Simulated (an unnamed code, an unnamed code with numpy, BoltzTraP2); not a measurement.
# CsH: band edges, effective masses and transport, part 2 of 2

Aim: where do the bands of CsH have their extrema, how heavy are electrons and holes, and what Seebeck coefficient follows?

unnamed code; DFT PBEsol, scalar-relativistic, plane waves, PAW.

So far, gap on the ground-state mesh (eV): step 2 (a first look on a coarse mesh) 2.15; step 5 (k-mesh 8×8×8, smearing width 0.01 eV, other band count) 2.15.

The database entry behind the starting cell differs from later determinations by our own check (0.1 to 0.3 % short, probably kX units), so it need not match the best structure at ambient conditions.

## 6. Transport from the interpolated bands

The bands are interpolated by star functions and summed on a fine mesh. With rigid bands and one relaxation time τ, the Seebeck coefficient is free of τ and the conductivities scale with it.

This step: DFT PBEsol, scalar-relativistic, plane waves, PAW (unnamed code with numpy post-processing).

Numbers from this step:

```
hole density-of-states mass at 300 K     : 1.87 m_e, all valleys
electron density-of-states mass at 300 K : 1.16 m_e, all valleys; rough where light
gap used                                 : 2.146 eV
```

Rigid bands, constant relaxation time; rows that the mesh does not resolve are left out; x, y and z agree. Transport, by row, the first 40 of 48 rows:

```
T (K)  doping (cm^-3, + holes)  mu - E_VBM (eV)  S x (uV/K)  sigma/tau x (1/(Ω m s))  kappa_e/tau x (W/(m K s))  S² sigma/tau x (W/(m K² s))  R_H, B along z (cm³/C)  Lorenz number (1e-8 V²/K²)  conductivity mass (m_e)  minority/majority carriers  mean S with tau ~ 1/DOS (uV/K)
  300                 -1.00e21            2.436       -36.2                  5.28e19                    3.76e14                      6.91e10                -0.00617                        2.37                    0.534                    7.80e-43                           -18.8
  300                 -3.00e20            2.278       -77.1                  1.71e19                    1.14e14                      1.02e11                 -0.0206                        2.22                    0.494                    1.20e-39                           -50.2
  300                 -1.00e20            2.203      -138.9                  5.86e18                    3.61e13                      1.13e11                 -0.0618                        2.05                    0.481                    6.30e-38                          -101.3
  300                 -3.00e19            2.154      -226.9                  1.79e18                    1.03e13                      9.19e10                  -0.206                        1.93                    0.473                    1.40e-36                          -182.6
  300                 -1.00e19            2.119      -316.5                  5.99e17                    3.38e12                      6.00e10                  -0.618                        1.88                    0.471                    1.60e-35                          -269.5
  300                 -3.00e18            2.086      -418.4                  1.80e17                    1.01e12                      3.15e10                   -2.06                        1.87                     0.47                    1.90e-34                          -370.3
  300                 -1.00e18            2.058      -512.5                  6.00e16                    3.35e11                      1.58e10                   -6.18                        1.86                    0.469                    1.80e-33                          -464.1
  300                 -1.00e17            1.998      -710.7                  6.00e15                    3.35e10                       3.03e9                   -61.8                        1.86                    0.469                    1.80e-31                          -662.2
  300                  1.00e17           0.1671       770.8                  3.77e15                    2.06e10                       2.24e9                    59.4                        1.82                    0.747                    1.80e-31                           718.4
  300                  1.00e18           0.1075       572.5                  3.77e16                    2.06e11                      1.24e10                    5.94                        1.82                    0.748                    1.80e-33                           520.2
  300                  3.00e18           0.0788       478.1                  1.13e17                    6.19e11                      2.58e10                    1.98                        1.83                    0.748                    1.90e-34                           425.9
  300                  1.00e19           0.0467       375.3                  3.76e17                    2.07e12                      5.29e10                   0.594                        1.84                    0.749                    1.70e-35                           323.6
  300                  3.00e19           0.0157       283.2                  1.12e18                    6.26e12                      9.00e10                   0.198                        1.86                    0.754                    1.70e-36                           232.7
  300                  1.00e20          -0.0245       188.1                  3.67e18                    2.13e13                      1.30e11                  0.0594                        1.94                    0.768                    1.10e-37                             141
  300                  3.00e20          -0.0763       114.4                  1.05e19                    6.56e13                      1.37e11                  0.0197                        2.08                    0.806                    4.80e-39                            72.9
  300                  1.00e21          -0.1716        59.3                  3.07e19                    2.11e14                      1.08e11                 0.00582                        2.29                    0.917                    3.60e-41                            24.9
  600                 -1.00e21            2.427       -71.4                  5.20e19                    6.97e14                      2.65e11                -0.00618                        2.24                    0.542                    8.20e-22                           -40.4
  600                 -3.00e20            2.261      -136.9                  1.67e19                    2.03e14                      3.13e11                 -0.0206                        2.03                    0.506                    6.80e-20                           -97.2
  600                 -1.00e20            2.169      -216.5                  5.70e18                    6.54e13                      2.67e11                 -0.0619                        1.91                    0.494                    1.20e-18                          -170.9
  600                 -3.00e19            2.094      -314.3                  1.73e18                    1.93e13                      1.70e11                  -0.206                        1.86                     0.49                    1.70e-17                          -265.6
  600                 -1.00e19            2.033      -407.1                  5.77e17                    6.39e12                      9.56e10                  -0.619                        1.84                    0.488                    1.70e-16                          -357.5
  600                 -3.00e18             1.97      -510.2                  1.73e17                    1.91e12                      4.51e10                   -2.06                        1.84                    0.488                    1.90e-15                          -460.2
  600                 -1.00e18            1.913      -604.7                  5.78e16                    6.37e11                      2.11e10                   -6.19                        1.84                    0.488                    1.70e-14                          -554.6
  600                 -1.00e17            1.793        -803                  5.78e15                    6.37e10                       3.73e9                   -61.9                        1.84                    0.488                    1.70e-12                          -752.9
  600                  1.00e17           0.3928       866.7                  3.37e15                    3.66e10                       2.53e9                    59.6                        1.81                    0.836                    1.70e-12                           806.5
  600                  1.00e18           0.2736       668.4                  3.37e16                    3.66e11                      1.51e10                    5.96                        1.81                    0.836                    1.70e-14                           608.1
  600                  3.00e18           0.2167       573.8                  1.01e17                    1.10e12                      3.33e10                    1.99                        1.81                    0.836                    1.90e-15                           513.6
  600                  1.00e19           0.1538       470.4                  3.37e17                    3.67e12                      7.45e10                   0.596                        1.81                    0.837                    1.70e-16                           410.3
  600                  3.00e19           0.0954       376.8                  1.01e18                    1.10e13                      1.43e11                   0.199                        1.82                     0.84                    1.80e-17                           316.8
  600                  1.00e20           0.0274       276.5                  3.31e18                    3.68e13                      2.53e11                  0.0595                        1.85                    0.851                    1.50e-18                           217.2
  600                  3.00e20          -0.0448         191                  9.58e18                    1.11e14                      3.50e11                  0.0198                        1.92                    0.882                    1.20e-19                           132.9
  600                  1.00e21          -0.1527       113.6                  2.87e19                    3.59e14                      3.71e11                  0.0058                        2.08                    0.981                    4.50e-21                            56.7
  900                 -1.00e21            2.412      -102.9                  5.08e19                    9.66e14                      5.38e11                -0.00618                        2.11                    0.554                    1.30e-14                           -62.6
  900                 -3.00e20            2.231        -181                  1.62e19                    2.83e14                      5.32e11                 -0.0207                        1.94                    0.521                    4.40e-13                          -134.5
  900                 -1.00e20            2.118      -266.8                  5.52e18                    9.25e13                      3.93e11                  -0.062                        1.86                    0.511                    5.60e-12                            -217
  900                 -3.00e19            2.014      -367.2                  1.67e18                    2.75e13                      2.25e11                  -0.207                        1.83                    0.507                    7.10e-11                          -315.8
  900                 -1.00e19            1.926      -460.8                  5.57e17                    9.14e12                      1.18e11                   -0.62                        1.82                    0.506                    6.70e-10                            -409
  900                 -3.00e18            1.832      -564.2                  1.67e17                    2.74e12                      5.32e10                   -2.07                        1.82                    0.506                     7.50e-9                          -512.3
  900                 -1.00e18            1.746      -658.8                  5.57e16                    9.13e11                      2.42e10                    -6.2                        1.82                    0.506                     6.80e-8                          -606.8
  900                 -1.00e17            1.567      -857.2                  5.57e15                    9.14e10                       4.10e9                     -62                        1.82                    0.506                     6.80e-6                          -805.1
```

Mean of the diagonal. Table of Seebeck coefficient by p-type doping:

```
p-type doping (cm^-3)  300 K (μV/K)  600 K (μV/K)  900 K (μV/K)
               1.0e17           771           867           927
               1.0e18           572           668           728
               3.0e18           478           574           634
               1.0e19           375           470           530
               3.0e19           283           377           436
               1.0e20           188           276           334
               3.0e20           114           191           245
               1.0e21          59.3           114           158
```

Density of states against energy, zero at the valence-band maximum; read off at these points:

| energy (eV) | density of states (states/eV/cell) |
| --- | --- |
| -1.50 | 0.161 |
| -1.40 | 0.208 |
| -1.30 | 0.259 |
| -1.20 | 0.320 |
| -1.10 | 0.876 |
| -1.00 | 1.40 |
| -0.90 | 1.92 |
| -0.80 | 2.24 |
| -0.72 | 2.79 |
| -0.70 | 2.74 |
| -0.60 | 2.74 |
| -0.50 | 2.58 |
| -0.40 | 1.92 |
| -0.30 | 1.07 |
| -0.20 | 0.692 |
| -0.10 | 0.405 |
| 0.00 | 0.032 |
| 0.10 | 0 |
| 0.20 | 0 |
| 0.30 | 0 |
| 0.40 | 0 |
| 0.50 | 0 |
| 0.60 | 0 |
| 0.70 | 0 |
| 0.80 | 0 |
| 0.90 | 0 |
| 1.00 | 0 |
| 1.10 | 0 |
| 1.20 | 0 |
| 1.30 | 0 |
| 1.40 | 0 |
| 1.50 | 0 |
| 1.60 | 0 |
| 1.70 | 0 |
| 1.80 | 0 |
| 1.90 | 0 |
| 2.00 | 0 |
| 2.10 | 0 |
| 2.20 | 0.132 |
| 2.30 | 0.246 |
| 2.40 | 0.352 |
| 2.50 | 0.444 |
| 2.60 | 0.504 |
| 2.70 | 0.591 |
| 2.80 | 0.693 |
| 2.90 | 0.836 |
| 3.00 | 0.955 |
| 3.10 | 1.52 |
| 3.20 | 1.88 |
| 3.30 | 2.60 |
| 3.34 | 3.28 |
| 3.40 | 2.52 |
| 3.50 | 1.87 |
| 3.60 | 1.36 |

Settings: bands on 18×18×18 points, 1247 star functions (5 a point), sums on 108×108×108; no shift of the gap.

The thermal density-of-states mass of electrons, 1.2 mₑ, agrees with 1.1 mₑ from the curvature and the valley count.

## 7. The same bands in BoltzTraP2

A public code on the same bands checks the own sums.

This step: DFT PBEsol, scalar-relativistic, plane waves, PAW; rigid bands, constant relaxation time (BoltzTraP2 26.3.1).

Started as:

```sh
$ btp2 -vv -n 2 interpolate -m 5 -e -0.11 -E 0.11 boltztrap.boltztrap
$ btp2 -vv -n 2 integrate interpolation.bt2 250:800:250
```

The job ended after 4.6 s (2 threads of Intel Xeon Platinum 8375C at 2.90GHz (Ice Lake), shared host; peak memory 0.39 GiB; 4.8 s of CPU time).

Resolved: 1.6 or more steps of the interpolation mesh to the thermal or Fermi wavevector, and some 400 points in the thermal shell; interpolated between the rows of .condtens and .halltens to the stated doping; x, y and z agree. Transport, by row:

```csv
T (K),"doping (cm^-3, + holes)",mu - E_VBM (eV),S x (uV/K),sigma/tau x (1/(Ω m s)),kappa_e/tau x (W/(m K s)),"R_H xyz, B along z (cm³/C)",resolved by the mesh
250,-1.00e21,2.437,-33.7,5.31e19,3.12e14,-0.00613,yes
250,-3.00e20,2.279,-65.6,1.67e19,9.75e13,-0.0212,no
250,-1.00e20,2.205,-117.9,6.07e18,3.01e13,-0.06,no
250,-3.00e19,2.161,-207.3,1.87e18,8.54e12,-0.198,no
250,-1.00e19,2.131,-296.7,6.27e17,2.80e12,-0.594,no
250,-1.00e18,2.079,-492.4,6.28e16,2.77e11,-5.96,no
250,1.00e18,0.0833,547.1,3.89e16,1.77e11,5.87,yes
250,1.00e19,0.0323,350.7,3.87e17,1.78e12,0.589,yes
250,3.00e19,0.0057,259.9,1.15e18,5.37e12,0.197,yes
250,1.00e20,-0.0301,167.3,3.74e18,1.83e13,0.0592,no
250,3.00e20,-0.0792,97.2,1.06e19,5.70e13,0.0198,no
250,1.00e21,-0.1732,50.3,3.13e19,1.80e14,0.00575,yes
500,-1.00e21,2.431,-60.6,5.22e19,5.96e14,-0.00618,yes
500,-3.00e20,2.267,-118.4,1.67e19,1.76e14,-0.0208,yes
500,-1.00e20,2.182,-192.6,5.78e18,5.60e13,-0.0616,yes
500,-3.00e19,2.116,-289,1.77e18,1.63e13,-0.204,yes
500,-1.00e19,2.065,-381.6,5.93e17,5.36e12,-0.609,yes
500,-1.00e18,1.964,-579.1,5.94e16,5.32e11,-6.09,yes
500,1.00e18,0.215,642.3,3.52e16,3.18e11,5.94,yes
500,1.00e19,0.1149,444.5,3.51e17,3.19e12,0.594,yes
500,3.00e19,0.0657,351.2,1.05e18,9.60e12,0.198,yes
500,1.00e20,0.0073,251.9,3.44e18,3.22e13,0.0594,yes
500,3.00e20,-0.0576,168.9,9.92e18,9.73e13,0.0197,yes
500,1.00e21,-0.1603,96.4,2.96e19,3.15e14,0.00578,yes
750,-1.00e21,2.421,-88.1,5.14e19,8.36e14,-0.00618,yes
750,-3.00e20,2.247,-160.1,1.64e19,2.45e14,-0.0208,yes
750,-1.00e20,2.145,-242.6,5.60e18,7.98e13,-0.062,yes
750,-3.00e19,2.056,-341.8,1.70e18,2.36e13,-0.206,yes
750,-1.00e19,1.981,-435.2,5.69e17,7.82e12,-0.617,yes
750,-1.00e18,1.831,-632.9,5.70e16,7.78e11,-6.17,yes
750,1.00e18,0.3673,701.1,3.18e16,4.25e11,5.96,yes
750,1.00e19,0.2178,503,3.17e17,4.26e12,0.596,yes
750,3.00e19,0.1455,409.1,9.48e17,1.28e13,0.198,yes
750,1.00e20,0.0629,308,3.12e18,4.25e13,0.0595,yes
750,3.00e20,-0.0209,220.2,9.08e18,1.27e14,0.0197,yes
750,1.00e21,-0.1375,136.9,2.75e19,4.06e14,0.00578,yes
```

## 8. What came out

```yaml
gap: 2.146 eV, direct
valence_band_maximum: L
conduction_band_minimum: L
electron_masses_m: 0.367, 0.507, 0.507
electron_valleys: 4
hole_masses_m: 0.468, 0.869, 0.869
hole_valleys: 4
seebeck_coefficient_at_300_k_n_type_1e19_cm_minus3_x_y_z: -316, -316, -316 µV/K
seebeck_coefficient_at_300_k_p_type_1e19_cm_minus3_x_y_z: 375, 375, 375 µV/K
```

In words: CsH has a direct gap of 2.15 eV at this level, from L to L, with conductivity masses of 0.45 mₑ (from the curvature) for electrons and 0.68 mₑ for holes. At 1e20 cm⁻³ and 300 K the power factor over τ is larger for holes, by a factor of 1.2; equal relaxation times are assumed, which favours heavy bands. Between 1e17 and 1e18 cm⁻³ the Seebeck coefficient of holes falls by 198 µV/K, the (k/e) ln 10 = 198 µV/K a decade of a non-degenerate gas. Semilocal functionals usually give gaps that are too small, and light masses that are too light along with them. Spin–orbit coupling is left out, which can shift and split bands of the heavier elements.

[Launcher and loader lines and one remark on files are left out of these logs.]

[Logs are printed without paths, hosts, clocks, repeated set-up lines and the standing remarks that a program may print on its own settings, such as how far it seeks lower states.]

[Hosts, paths, dates, database ids (printed as entryN), source tags and the programs' standing remarks are cut or masked in the printed files.]
